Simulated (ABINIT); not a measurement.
KF (Carobbiite), treated twice.

Symmetry: Fm-3m, No. 225, cubic system. Conventional cell: a = 5.344 Å, b = 5.344 Å, c = 5.344 Å, α = 90.00°, β = 90.00°, γ = 90.00°. K has 6 F at 2.67 Å nearest. F has 6 K at 2.67 Å nearest. Farther neighbours and most contacts between anions are not listed.

```
K F
1.0
     0.00000    2.67185    2.67185
     2.67185    0.00000    2.67185
     2.67185    2.67185    0.00000
K F
1 1
Direct
  0.00000 0.00000 0.00000
  0.50000 0.50000 0.50000
```

The cell and positions come from the Crystallography Open Database and are kept as given unless a step says otherwise.

The first (ABINIT, G0W0 on LDA, norm-conserving files, 4×4×4 mesh, 29 bands, screening to 87.1 eV, Godby-Needs plasmon pole) moved the gap on the mesh from 5.82 eV to 10.02 eV.

**Question.** What gap does the second give (ABINIT, self-consistent COHSEX on LDA, norm-conserving files, 4×4×4 mesh, 29 bands, screening to 87.1 eV, static, carried to self-consistency)?

12.12 eV, that is +2.10 eV from the first. The static self-energy lacks the factor Z, and iterating it weakens the screening, so it overshoots.

The 4×4×4 mesh is coarse for this cell, which bears on the long-range parts of exchange and screening.

In the updated screening the q = 0 part is built from Kohn-Sham bands under a rigid shift, the other q from the quasiparticle levels.

Measured cost of this study's runs, whether or not they are used above (ABINIT, LDA, KF, 2 atoms, cutoff 36 Ha), all on 4 MPI ranks of Arm Neoverse V1, shared host:

| run | k-mesh | bands | screening cutoff | frequencies | runs | wall time |
| --- | --- | --- | --- | --- | --- | --- |
| SCF | 6×6×6 | – | – | – | 1 | 7.1 s |
| states at fixed density | 4×4×4 | 33 | – | – | 1 | 4.7 s |
| screening | 4×4×4 | 29 | 3.2 Ha | plasmon pole | 1 | 4 s |
| G0W0 self-energy | 4×4×4 | 29 | 3.2 Ha | plasmon pole | 1 | 2.5 s |
| self-consistent COHSEX self-energy, one cycle | 4×4×4 | 29 | 3.2 Ha | – | 8 | 20 to 22 s each |
| screening, one cycle | 4×4×4 | 29 | 3.2 Ha | – | 14 | 2.6 to 3.7 s each |

Each time is that of one step. Some steps read the files of earlier runs, which need not all be listed here.

[Paths, hosts, dates, memory and timing lines, banners, echoed tables and standing remarks are left out of the program output.]

[Logs are printed without paths, hosts, clocks, repeated set-up lines and the standing remarks that a program may print on its own settings, such as how far it seeks lower states.]

[Runs of the session that timed out or met a known fault of the program may be left out.]

[Hosts, paths, dates, database ids (printed as entryN), source tags and the programs' standing remarks are cut or masked in the printed files.]

[G0W0 gaps are taken among the corrected bands and points alone; a level outside them can change the order at an edge.]

[Where the unnamed code stands beside ABINIT at settings called matched, ABINIT's density can come from a denser mesh and the files from another edition; pairs whose starting gaps differed by over 0.03 eV were left out, so agreement reads better than it is.]
